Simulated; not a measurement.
# Bands by layer and vacuum level of bilayer ZnGa2S4, part 2 of 3

How far below the vacuum do the levels of bilayer ZnGa2S4 lie, and where along the normal do they sit?

DFT, LDA, plane-wave PAW, default files, scalar-relativistic.

So far, work function, upper face (eV): step 3 (relaxing the atoms) 4.11.

### Step 4. Bands by layer (continued)

Peaks of A(k,E) at the labelled points: for each region the eleven nearest the zero at most, each over 6 % of that point's highest, and the highest may be left out; weight and spread sum the levels within three half widths or 0.3 eV, so near peaks share levels. Peaks of the spectral function, the first 40 of 112 rows:

```tsv
point	weight on	E (eV)	A (1/eV)	weight near the peak	rms spread of levels (eV)
K	total	-3.86	6.873	4	0.113
K	total	-3.06	5.441	3	0.097
K	total	-2.46	3.063	2	0.178
K	total	-2.1	2.931	2	0.178
K	total	-1.52	2.768	2	0.202
K	total	-1.12	2.659	2	0.202
K	total	-0.34	2.378	1	0
K	total	1.04	2.389	1	0
K	total	1.82	4.057	2	0.049
K	total	2.84	2.726	2	0.165
K	total	3.16	2.766	2	0.165
K	top	-6.48	1.791	1.153	0.167
K	top	-4.88	0.429	0.238	0.204
K	top	-3.84	1.415	0.818	0.107
K	top	-3.04	0.414	0.175	0.041
K	top	-2.1	0.145	0.053	0.014
K	top	1.04	0.632	0.271	0
K	top	1.88	1.439	0.681	0.03
K	top	3.16	1.246	0.567	0.042
K	middle	-6.62	3.582	2.514	0.129
K	middle	-6.4	3.545	2.631	0.162
K	middle	-5.84	3.766	1.858	0.074
K	middle	-4.88	1	0.407	0.131
K	middle	-3.9	1.082	0.561	0.093
K	middle	-3.04	1.707	0.853	0.063
K	middle	-2.1	0.616	0.282	0.143
K	middle	-1.12	1.466	0.802	0.156
K	middle	1.78	0.258	0.108	0.032
K	middle	2.82	0.913	0.424	0.044
K	bottom	-6.08	5.714	3.837	0.112
K	bottom	-5.98	5.67	3.837	0.112
K	bottom	-5.4	3.1	1.546	0.121
K	bottom	-4.08	0.951	0.513	0.121
K	bottom	-3.22	1.247	0.584	0.081
K	bottom	-2.46	1.165	0.55	0.109
K	bottom	-1.52	0.477	0.183	0.052
K	bottom	-0.34	2.025	0.943	0
Γ	total	-2.56	10.14	7	0.205
Γ	total	-1.88	8.655	5	0.177
Γ	total	-1.48	3.723	5	0.177
```

The DOS has structure finer than the step of the table below, so its rows give means over 1 eV, whole bins alone (the curve runs from -18.8 to 3.48 eV). Peaks (eV: height): total -16.6: 24.6, -15.9: 51.9, -15.3: 28.0, -6.3: 23.3; S 3p -4.2: 7.37, -3.6: 7.54, -2.3: 8.56, -1.7: 7.36; Zn 3d -6.3: 19.7; S 3s -13.0: 5.59, -12.4: 5.00, -12.0: 4.05, -11.4: 3.06; Ga 4p -13.1: 1.29, -5.2: 1.72, -4.3: 1.64, 2.5: 1.76.

* holds the states left over by the projection beside any projected weight of its own. DOS against E, zero at the Fermi level; means over each step; 7 of 9 lines; values in states/eV/cell:

```tsv
E (eV)	total	S 3p	Zn 3d	S 3s	Ga 4p	Ga 4s	Zn 4s
-18	0	0	0	0	0	0	0
-17	8.66	0.0450	0	0.230	0.0442	0.0133	3.3e-5
-16	23.9	0.111	4.1e-4	0.544	0.0905	0.0709	0.00272
-15	9.28	0.0700	7.0e-4	0.986	0.258	0.323	0.00921
-14	4.36	0.0819	0.00301	2.65	0.872	0.384	0.0236
-13	4.80	0.0574	0.0158	3.33	0.803	0.144	0.113
-12	4.07	0.0487	0.139	3.25	0.171	0.0435	0.293
-11	0.943	0.00826	0.0596	0.828	0.00259	4.1e-4	0.0383
-10	0	0	0	0	0	0	0
-9	0.902	0.431	0.00186	0.0347	0.0441	0.379	7.1e-4
-8	3.70	1.76	0.0684	0.242	0.162	1.41	0.0143
-7	7.64	1.72	4.69	0.208	0.184	0.724	0.0758
-6	17.5	2.95	13.1	0.237	0.747	0.266	0.207
-5	7.86	4.82	0.816	0.324	1.32	0.235	0.244
-4	8.56	6.28	0.277	0.269	1.23	0.110	0.261
-3	7.18	5.92	0.164	0.200	0.580	0.0484	0.116
-2	7.60	6.68	0.265	0.119	0.238	0.0359	0.0550
-1	4.61	3.98	0.238	0.0868	0.0790	0.0493	0.0402
0	3.43	2.50	0.128	0.101	0.178	0.365	0.0172
1	4.30	1.67	0.00707	0.221	0.515	1.49	0.00501
2	3.73	1.26	0.00339	0.260	0.837	0.929	0.0156
```

Simulated valence spectra by photon energy, shown to 13 eV, since a deeper line would dwarf them at some energies; the 100 % can be that line's tail at the edge; this run's widths, added to any smearing of the DOS itself: Gaussian 0.3 eV, Lorentzian 0.2 eV plus 0.03 an eV of depth. The intensity by binding energy, zero at the Fermi level; values in % of the maximum within 13 eV:

```tsv
binding energy (eV)	21.2 eV	100 eV	150 eV	1486.7 eV	9251.7 eV
-1.0	1.50	1.05	0.861	0.874	0.757
-0.5	2.42	1.40	1.13	1.29	1.25
0.0	9.20	3.80	2.91	4.99	6.84
0.5	20.9	6.00	5.14	8.83	8.10
1.0	40.6	12.4	10.2	13.0	9.92
1.5	38.1	11.4	9.43	12.6	8.80
2.0	58.4	19.9	15.0	16.4	11.2
2.5	75.6	29.1	20.6	18.8	13.2
3.0	80.7	33.9	23.1	19.9	16.0
3.5	94.9	43.5	28.5	23.1	20.1
4.0	97.0	47.1	30.6	24.9	23.4
4.5	89.3	45.0	29.8	26.4	27.0
5.0	87.0	46.9	32.3	31.1	30.3
5.5	72.9	47.3	36.8	43.8	32.2
6.0	61.7	67.2	63.1	81.1	36.5
6.5	48.3	99.2	99.3	96.7	36.6
7.0	28.2	48.1	46.7	46.4	36.7
7.5	23.8	21.3	17.6	23.7	47.9
8.0	31.2	23.5	16.9	23.7	57.9
8.5	24.3	20.2	13.6	16.7	39.1
9.0	13.7	12.9	8.85	9.83	20.6
9.5	4.18	6.02	4.78	5.27	8.73
10.0	2.15	4.96	4.21	4.84	7.63
10.5	1.44	5.11	4.46	5.86	10.5
11.0	1.06	6.01	5.33	10.1	23.7
11.5	-	8.35	7.46	20.0	53.5
12.0	-	13.4	11.8	33.2	82.3
12.5	-	18.0	15.5	38.9	90.9
```

Maxima picked by a test of local sharpness, so broad peaks and shoulders can be missing; peaks within 0.45 eV of a curve's cut are left out. Valence peaks, by row:

```tsv
photon energy (eV)	binding energy (eV)	height (% of the maximum within 13 eV)	main shell	its share (%)
21.2	8	31.38	S 3p	93.88
21.2	4.95	87.31	S 3p	90.89
21.2	4.2	100	S 3p	93.46
21.2	3.7	96.58	S 3p	95.19
21.2	2.35	78.01	S 3p	97.85
21.2	1.05	41.28	S 3p	97.84
100	16.6	537.1	Ga 3d	98.96
100	8	23.61	S 3p	53.22
100	6.45	100	Zn 3d	82.42
100	5.05	47.07	S 3p	76.41
100	4.2	49.12	S 3p	86.26
100	2.4	29.42	S 3p	87.59
100	1.05	12.57	S 3p	75.83
150	16.6	474	Ga 3d	99.3
150	7.9	17.11	S 3p	44.3
150	6.45	100	Zn 3d	88.42
150	4.25	32.04	S 3p	79.7
150	2.4	20.96	S 3p	82.93
150	1.05	10.36	S 3p	71.29
1487	16	255.1	Ga 3d	96.29
1487	13.25	53.25	S 3s	71.4
1487	7.9	24.06	Ga 4s	41.03
1487	6.4	100	Zn 3d	86.84
1487	4.3	26.99	S 3p	50.65
1487	2.35	19.44	S 3p	69.45
1487	1.05	13.11	S 3p	64.17
9252	15.85	55.62	Ga 3d	56.59
9252	13.15	105.2	S 3s	89.01
9252	12.35	91.91	S 3s	89.67
9252	7.95	58.21	Ga 4s	79.7
9252	6.3	37.19	Zn 3d	33.86
9252	1.05	9.992	S 3s	31.45
9252	0.25	9.409	Ga 4s	41
```

The planar mean, electrostatic potential oscillates, so the rows of the table below give means over windows of 2 Å about each position, cut where the curve ends. Its maxima inside the range that stand out by 2 % of the span (Å: eV): 3.4: 7.14, 10.0: 3.91, 13.0: -4.37, 14.8: 1.95, 18.2: 4.39, 21.2: 3.25, 24.2: -4.74, 25.9: 1.20. Its minima: 8.6: -10.2, 11.8: -7.25, 13.6: -5.23, 16.6: -10.2, 19.8: -10.8, 22.8: -8.00, 24.8: -5.73, 27.7: -10.6.

From the Fermi level. The planar mean, electrostatic potential by z; means over each step:

```tsv
z (Å)	planar mean, electrostatic potential (eV)
0	6.01
2	6.98
4	7.13
6	6.99
8	-3.14
10	0.436
12	-5.61
14	-2.56
16	-5.87
18	0.925
20	-5.48
22	-2.37
24	-5.64
26	-2.21
28	-6.42
30	3.74
32	4.11
34	4.18
36	5.01
```

The intensity has structure finer than the step of the table below, so its rows give means over 1 eV, whole bins alone (the curve runs from -18.8 to 1.38 eV). Peaks (eV: height): S K-beta -2.3: 99.9; S K-beta, E along x -2.3: 104; S K-beta, E along y -2.3: 104; S K-beta, E along z -3.3: 105, -0.4: 103; S L2,3 -13.1: 100.0.

Shapes are the site's partial DOS without matrix elements, which overweights lines from ligand s bands. Intensity against emission energy less the core level's binding energy, zero at the Fermi level; means over each step; 7 of 11 lines; values in % of the unpolarised maximum:

```tsv
emission energy less the core level's binding energy (eV)	S K-beta	S K-beta, E along x	S K-beta, E along y	S K-beta, E along z	S L2,3	Ga K-beta valence	Ga K-beta valence, E along x
-18	0.584	0.555	0.555	0.640	2.11	7.31	7.82
-17	1.15	1.06	1.06	1.33	8.42	12.4	13.4
-16	1.86	1.77	1.77	2.04	17.4	21.0	23.2
-15	1.82	1.72	1.72	2.03	33.2	36.4	40.6
-14	1.93	1.82	1.82	2.15	71.6	53.9	57.8
-13	1.96	1.83	1.83	2.22	92.4	52.3	50.2
-12	2.06	1.93	1.93	2.33	83.2	32.9	29.1
-11	2.34	2.32	2.32	2.37	28.3	19.1	17.4
-10	3.90	4.04	4.04	3.61	4.29	15.5	14.8
-9	11.6	12.3	12.3	10.1	3.27	18.9	18.6
-8	26.1	26.9	26.9	24.4	7.56	27.8	26.9
-7	33.0	34.3	34.3	30.3	6.81	43.3	42.1
-6	50.9	52.5	52.5	47.8	7.55	72.6	72.1
-5	75.3	78.2	78.2	69.5	9.63	96.8	96.6
-4	92.6	94.6	94.6	88.6	8.09	92.2	91.1
-3	96.4	95.4	95.4	98.4	6.28	65.7	62.8
-2	94.2	98.4	98.4	85.9	3.81	38.9	37.3
-1	69.9	57.2	57.2	95.2	2.89	22.3	22.1
0	34.5	20.8	20.8	61.6	1.60	13.3	13.1
```

Window up to 3.5 eV. Shell moments, by row:

```tsv
element	shell	occupied states an atom	centre of occupied part (eV)	rms width of occupied part (eV)	centre up to the window's top (eV)	rms width up to the window's top (eV)
S	3s	1.698	-12.15	3.127	-11.25	4.617
S	3p	4.628	-3.751	2.396	-3.192	2.816
Ga	4s	1.077	-8.644	3.498	-4.559	5.631
Ga	4p	1.719	-7.591	4.497	-4.05	6.05
Ga	3d	9.991	-15.89	1.006	-15.88	1.06
Zn	4s	0.7549	-7.006	3.894	-6.428	4.436
Zn	3d	9.954	-6.07	1.189	-6.059	1.22
Zn	4p*	0.3762	-3.128	2.303	0.5213	2.919
```

The spectra weight each projected shell by its atomic cross section (Dirac–Hartree–Slater) and angular factor, for linear light with the analyser at 0° from the polarisation. Broadening, on top of any smearing of the DOS itself: a Gaussian of 0.3 eV and a Lorentzian of 0.2 eV plus 0.03 times the binding energy (full widths), Fermi edge at 20 K. Each atom is damped by exp[−depth/(λ cos θ)], θ = 45° from the normal, λ from the universal curve. Curves are cut 10 eV under the photon energy, above any shell that the free atom's threshold puts out of reach, or at the lower edge of the window: 11.1 eV at 21.2 eV, 18.9 eV at 100 eV, 18.9 eV at 150 eV, 18.9 eV at 1486.7 eV and 18.9 eV at 9251.7 eV. A star in tables and legends marks shells that hold the states left over by the projection (0.6 % of the filled ones), a stand-in for orbitals that the files don't project on. Dipole terms alone, which is rough above 3 keV; no background, satellites or final-state effects.

How the area divides among the shells (%):

```tsv
shell	21.2 eV	100 eV	150 eV	1486.7 eV	9251.7 eV
S 3s	0.0	5.7	4.0	16.7	56.0
S 3p	91.7	14.1	10.1	8.3	3.4
Ga 4s	0.1	0.7	0.5	3.5	21.6
Ga 4p	4.6	0.2	0.2	1.7	2.3
Ga 3d	0.0	71.0	74.9	55.1	9.4
Zn 4s	0.0	0.0	0.0	0.6	4.4
Zn 3d	3.6	8.2	10.2	14.0	2.8
```

Regions along c: top from 26.0 to 32.0 Å, middle from 16.1 to 20.2 Å, bottom from 4.3 to 10.2 Å.

States with weight above 0.08 nearest the zero at K of the zone, within the window kept, -8.0 to 3.8 eV (levels that the program groups as degenerate share a row):

```tsv
E (eV)	weight, total	weight, top	weight, middle	weight, bottom
-3.00	1.00	0.09	0.35	0.08
-2.46	1.00	0.00	0.06	0.49
-2.10	1.00	0.05	0.22	0.06
-1.53	1.00	0.00	0.15	0.18
-1.12	1.00	0.01	0.66	0.00
-0.34	1.00	0.00	0.00	0.94
1.03	1.00	0.27	0.03	0.00
1.78	1.00	0.07	0.10	0.04
1.88	1.00	0.61	0.01	0.01
2.83	1.00	0.01	0.42	0.02
```

States with weight above 0.08 nearest the zero at Γ of the zone, within the window kept, -8.0 to 3.8 eV (levels that the program groups as degenerate share a row):

```tsv
E (eV)	weight, total	weight, top	weight, middle	weight, bottom
-1.82	2.00	0.00	0.12	0.01
-1.45	1.00	0.16	0.33	0.11
-0.68	1.00	0.25	0.09	0.33
-0.38	1.00	0.48	0.13	0.13
-0.23	2.00	0.00	1.75	0.00
0.34	2.00	0.00	0.00	1.98
0.37	1.00	0.10	0.31	0.04
0.91	1.00	0.03	0.30	0.02
1.30	1.00	0.00	0.11	0.11
1.81	1.00	0.04	0.03	0.00
```

States with weight above 0.08 nearest the zero at M of the zone, within the window kept, -8.0 to 3.8 eV (levels that the program groups as degenerate share a row):

```tsv
E (eV)	weight, total	weight, top	weight, middle	weight, bottom
-1.70	1.00	0.00	0.22	0.13
-1.59	1.00	0.00	0.50	0.08
-1.22	1.00	0.01	0.62	0.01
-1.03	1.00	0.00	0.01	0.79
-0.39	1.00	0.00	0.01	0.86
-0.07	1.00	0.20	0.04	0.00
0.24	1.00	0.79	0.00	0.00
0.67	1.00	0.00	0.06	0.07
0.99	1.00	0.00	0.62	0.00
1.84	1.00	0.60	0.03	0.00
```

The largest force component on a free atom is 0.098 eV/Å. The relaxation held a dispersion term that this run leaves out, so the two needn't agree; the term doesn't enter the levels. At the Fermi level the DOS is 1.85 states/eV a cell, and on the broadened curves S 3p holds 59 % of the total there.

### Step 5. Before relaxation

The unrelaxed cell shows how much of the result comes from relaxation.

input.yaml

```yaml
crystal:
  lattice:
    - [3.731118445, 0.0, 0.0]
    - [-1.865559222, 3.231243358, 0.0]
    - [0.0, 0.0, 36.2327285451]
  atoms:
    - { symbol: S, position: [0.0, 0.0, 0.793004825] }
    - { symbol: Ga, position: [0.666666667, 0.333333333, 0.766730065] }
    - { symbol: S, position: [0.666666667, 0.333333333, 0.703894471] }
    - { symbol: Ga, position: [0.333333333, 0.666666667, 0.664091802] }
    - { symbol: S, position: [0.0, 0.0, 0.631868557] }
    - { symbol: Zn, position: [0.0, 0.0, 0.56014999] }
    - { symbol: S, position: [0.333333333, 0.666666667, 0.541067131] }
    - { symbol: S, position: [0.0, 0.0, 0.458932869] }
    - { symbol: Ga, position: [0.333333333, 0.666666667, 0.432658109] }
    - { symbol: S, position: [0.333333333, 0.666666667, 0.369822515] }
    - { symbol: Ga, position: [0.666666667, 0.333333333, 0.330019846] }
    - { symbol: S, position: [0.0, 0.0, 0.297796601] }
    - { symbol: Zn, position: [0.0, 0.0, 0.226078034] }
    - { symbol: S, position: [0.666666667, 0.333333333, 0.206995175] }
kpoints:
  mp_grid: { grid: [12, 12, 1] }
scf:
  occupations: { method: fermi_dirac, width: 0.05 }
  n_extra_bands: 16
hamiltonian:
  xc: lda
  pseudopotentials: { kind: paw }
output:
  forces: true
  write_potential: true
  volumetric_format: []
  dos:
    projected: true
    de: 0.05
    e_range: [-30, 12]
    method: { smearing: { sigma: 0.15, scheme: gaussian } }
  eigenstates:
    kpoints:
      - [0.33333333, 0.33333333, 0.0]
      - [0.3125, 0.3125, 0.0]
      - [0.29166667, 0.29166667, 0.0]
      - [0.27083333, 0.27083333, 0.0]
      - [0.25, 0.25, 0.0]
      - [0.22916667, 0.22916667, 0.0]
      # [... 30 more points ...]
      - [0.375, 0.25, 0.0]
      - [0.35416667, 0.29166667, 0.0]
    e_range: [-8.0, 4.0]
    unfold:
      supercell_matrix: [[1, 0, 0], [0, 1, 0], [0, 0, 1]]
      layers:
        axis: 3
        edges: [0.096598, 0.264688, 0.442306, 0.557694, 0.735311, 0.903401]
efield:
  axis: 3
  dipole_correction: true
```

Command:

```
$ dft run input.yaml --threads 8 --pin off --max-ram 20480MiB --backend cpu --events-out ev --progress --plain --runs-dir out
```

Run time: 40 s. Hardware: 8 threads of Arm Neoverse V2, shared host; peak memory 2.4 GiB; 5.2 min of CPU time.

Numbers from this step:

| Quantity | Value |
| --- | --- |
| free energy | -28284.6729 eV |
| energy at zero smearing | -28284.6653 eV |
| smearing term TS | 0.01525 eV |
| Fermi energy | 2.380 eV |
| share of occupied states in no projected shell | 0.006 of the occupied states in the window |
| DOS at the Fermi level | 1.848 states/eV/cell |
| work function, upper face | 4.144 eV |
| work function, lower face | 7.034 eV |

A(k,E), total over k along the path and E. Zero: Fermi level.

Ten even steps from '0' (0.2 eV⁻¹) to '9' (13.9 eV⁻¹), each cell a mean:
```
222211112345654321111122211122
111122222233233221000000001111
000000111111121111111111111000
111111111000000000001100011111
222222222211001121110000001222
111111111121211112221111122111
000000000122332111112222210000
000000000234334211000111000000
111111132210001222332111111111
111111212211112221122333311111
111111023223543234221111232111
122333443235564310222222212321
222233311254334443211111121222
332321223533333434443322112333
333222233322112332234333332233
232223332110000112223332221122
221233311111111121222344444222
455432121111111111112233455655
999988776666666667777888888999
443445666666666666765444444444
000111011111111111011000000000
111111111111111111111111111111
```
Columns: k along the path (Å⁻¹) from 0 to 2.66; rows upwards: E (eV) from -7.7 to 3.7.

Peaks of A(k,E) at the labelled points: for each region the eleven nearest the zero at most, each over 6 % of that point's highest, and the highest may be left out; weight and spread sum the levels within three half widths or 0.3 eV, so near peaks share levels. Peaks of the spectral function, the first 40 of 122 rows:

```tsv
point	weight on	E (eV)	A (1/eV)	weight near the peak	rms spread of levels (eV)
K	total	-2.92	7.119	3	0.126
K	total	-2.58	6.824	1	0
K	total	-2.22	6.713	1	0
K	total	-1.84	6.611	1	0
K	total	-1.04	6.491	1	0
K	total	-0.5	6.422	1	0
K	total	0.92	6.439	1	0
K	total	1.34	6.905	2	0.09
K	total	1.52	6.93	2	0.09
K	total	2.14	6.436	1	0
K	total	3.04	6.525	1	0
K	top	-5.74	1.27	0.205	0.014
K	top	-4.6	1.204	0.185	0
K	top	-4.28	0.484	0.114	0.094
K	top	-4.1	0.514	0.758	0.142
K	top	-3.82	4.136	0.849	0.118
K	top	-3.58	1.141	0.795	0.09
K	top	-2.22	0.449	0.069	0
K	top	0.92	1.671	0.262	0
K	top	1.52	4.251	0.672	0.014
K	top	3.04	3.835	0.6	0
K	top	3.58	1.646	0.255	0.007
K	middle	-3.92	0.569	0.221	0.121
K	middle	-3.82	0.822	0.384	0.191
K	middle	-3.58	1.153	0.265	0.112
K	middle	-3.16	3.153	1.053	0.121
K	middle	-2.92	3.584	1.053	0.121
K	middle	-2.22	0.857	0.127	0
K	middle	-1.84	0.641	0.093	0
K	middle	-1.04	3.961	0.622	0
K	middle	1.34	0.58	0.093	0.038
K	middle	2.14	2.341	0.37	0
K	middle	3.52	2.036	0.397	0.032
K	bottom	-6.14	7.789	3.882	0.101
K	bottom	-6.02	9.088	3.888	0.102
K	bottom	-5.92	10.98	3.913	0.104
K	bottom	-5.42	6.584	1.038	0.046
K	bottom	-5	2.495	0.365	0
K	bottom	-4.1	3.242	0.557	0.077
K	bottom	-3.22	2.046	0.371	0.026
```

The DOS has structure finer than the step of the table below, so its rows give means over 1 eV, whole bins alone (the curve runs from -18.8 to 3.92 eV). Peaks (eV: height): total -16.6: 27.3, -16.0: 37.2, -6.2: 30.0, -1.1: 8.79; S 3p -3.6: 8.31, -3.2: 7.42, -2.2: 8.05, -1.1: 7.68; Zn 3d -6.2: 26.0; S 3s -12.8: 5.28, -12.5: 4.35, -11.7: 4.47; Ga 4p -13.4: 1.18, -5.2: 1.74, 2.4: 2.04, 3.6: 3.62.

* holds the states left over by the projection beside any projected weight of its own. Table of DOS by E, zero at the Fermi level; means over each step; 7 of 9 lines; values in states/eV/cell:

```tsv
E (eV)	total	S 3p	Zn 3d	S 3s	Ga 4p	Ga 4s	Zn 4s
-18	0	0	0	0	0	0	0
-17	7.35	0.0347	0	0.191	0.0359	0.00953	7.9e-6
-16	28.3	0.110	1.7e-4	0.416	0.0675	0.0299	0.00123
-15	5.62	0.0396	1.5e-4	0.753	0.162	0.262	0.00254
-14	4.26	0.0783	0.00124	2.65	0.804	0.426	0.0108
-13	5.40	0.0481	0.00604	3.86	0.954	0.164	0.0496
-12	4.01	0.0397	0.126	3.25	0.132	0.0360	0.342
-11	1.04	0.00909	0.0621	0.922	0.00171	2.0e-4	0.0412
-10	0	0	0	0	0	0	0
-9	0.522	0.246	1.8e-4	0.0169	0.0294	0.223	9.4e-5
-8	3.50	1.63	0.0232	0.220	0.149	1.43	0.00612
-7	4.17	1.41	1.37	0.232	0.135	0.972	0.0265
-6	20.6	2.54	16.7	0.228	0.579	0.275	0.173
-5	8.09	5.03	0.660	0.324	1.46	0.269	0.260
-4	8.60	6.29	0.243	0.239	1.25	0.0992	0.362
-3	8.03	6.62	0.147	0.217	0.689	0.0585	0.150
-2	7.41	6.64	0.201	0.0937	0.199	0.0318	0.0566
-1	5.78	5.06	0.272	0.0947	0.0764	0.0436	0.0667
0	2.49	1.60	0.0900	0.0828	0.162	0.421	0.00928
1	5.30	2.22	0.00661	0.246	0.545	1.87	0.00616
2	3.17	1.01	0.00176	0.253	0.913	0.627	0.0140
3	4.03	0.741	0.00181	0.318	2.16	0.127	0.0803
```

Maxima picked by a test of local sharpness, so broad peaks and shoulders can be missing; peaks within 0.45 eV of a curve's cut are left out. Valence peaks, by row, the first 40 of 66 rows:

```tsv
photon energy (eV)	binding energy (eV)	height (% of the maximum within 13 eV)	main shell	its share (%)
21.2	8.5	30.87	S 3p	96.2
21.2	7.7	35.52	S 3p	94.35
21.2	6.15	65.71	Zn 3d	53.46
21.2	5.55	77.66	S 3p	85.33
21.2	4.7	92	S 3p	91.82
21.2	4	100	S 3p	94.4
21.2	3.6	95.62	S 3p	95.69
21.2	2.2	71.6	S 3p	98.18
21.2	1.05	35.59	S 3p	96.99
21.2	0.1	7.093	S 3p	89.01
40.8	16.55	1754	Ga 3d	99.23
40.8	15.8	381.8	Ga 3d	98.84
40.8	13.95	119.2	S 3s	78.39
40.8	12.8	40.91	S 3s	73.57
40.8	8.5	49.46	S 3p	67.49
40.8	7.7	42.74	S 3p	55.46
40.8	6.15	100	Zn 3d	71.55
40.8	5.55	75.53	S 3p	77.35
40.8	5.1	74.8	S 3p	83.01
40.8	4.7	90.1	S 3p	88.46
40.8	4	92.34	S 3p	91.14
40.8	2.2	35.07	S 3p	92.74
40.8	1.05	9.432	S 3p	75.05
40.8	0.1	8.088	S 3p	42.65
1487	16.55	336.9	Ga 3d	99.08
1487	15.85	304.9	Ga 3d	99.11
1487	13.95	31.38	S 3s	73.64
1487	13.4	25.21	S 3s	78.41
1487	12.8	32.37	S 3s	81.27
1487	11.75	16.57	S 3s	87.71
1487	8.5	9.348	Ga 4s	55.38
1487	7.7	15.66	Ga 4s	47.44
1487	6.15	100	Zn 3d	93.24
1487	4.75	17.04	S 3p	56.22
1487	4	16.46	S 3p	66.43
1487	3.6	16.02	S 3p	70.55
1487	2.2	12.91	S 3p	80.99
1487	1.05	9.813	S 3p	71.94
2150	16.55	286.7	Ga 3d	98.51
2150	15.85	282.2	Ga 3d	98.59
```

The planar mean, electrostatic potential oscillates, so the rows of the table below give means over windows of 2 Å about each position, cut where the curve ends. Its maxima inside the range that stand out by 2 % of the span (Å: eV): 2.7: 7.04, 9.5: 4.15, 12.7: -3.68, 14.5: 2.02, 18.2: 5.11, 21.6: 3.81, 24.8: -4.03, 26.5: 1.60. Its minima: 7.9: -9.58, 11.2: -6.82, 13.3: -4.97, 16.3: -9.68, 20.0: -9.84, 23.3: -7.09, 25.3: -5.34, 28.3: -10.2.

From the Fermi level. The planar mean, electrostatic potential by z; means over each step:

```tsv
z (Å)	planar mean, electrostatic potential (eV)
0	5.99
2	6.90
4	7.03
6	5.61
8	-5.01
10	0.0909
12	-5.05
14	-1.60
16	-6.52
18	2.72
20	-5.39
22	0.165
24	-5.48
26	-2.16
28	-6.86
30	1.67
32	4.13
34	4.21
36	5.04
```

Spectra as before, but with a recipe of its own (widths, and in some runs the light), which changes peak heights and what is resolved: Gaussian 0.15 eV, Lorentzian 0.1 eV plus 0 times the binding energy, unpolarised light, analyser at 54.7°, emission 60° from the normal, Fermi edge at 77 K; some photon energies differ too.

Levels are drawn here with a half width of 0.05 eV, so heights of A(k,E) don't compare between steps with other widths.

Side by side:

```tsv
quantity	this run	base run	difference
work function, upper face (eV)	4.1438	4.1143	0.0295
work function, lower face (eV)	7.0343	7.1351	-0.101
DOS at the Fermi level (states/eV/cell)	1.848	1.8531	-0.00510
```

One result that differs is the work function, lower face, 7.03 eV against 7.14 eV.

(Part 2 of 3 ends here.)

[Logs are printed without paths, hosts, clocks, repeated set-up lines and the standing remarks that a program may print on its own settings, such as how far it seeks lower states.]

[Hosts, paths, dates, database ids (printed as entryN), source tags and the programs' standing remarks are cut or masked in the printed files.]

[Maps of the electrostatic potential energy from the program leave out the sawtooth potential of an applied field or a dipole correction, so their vacuum need not be flat; work functions include it.]
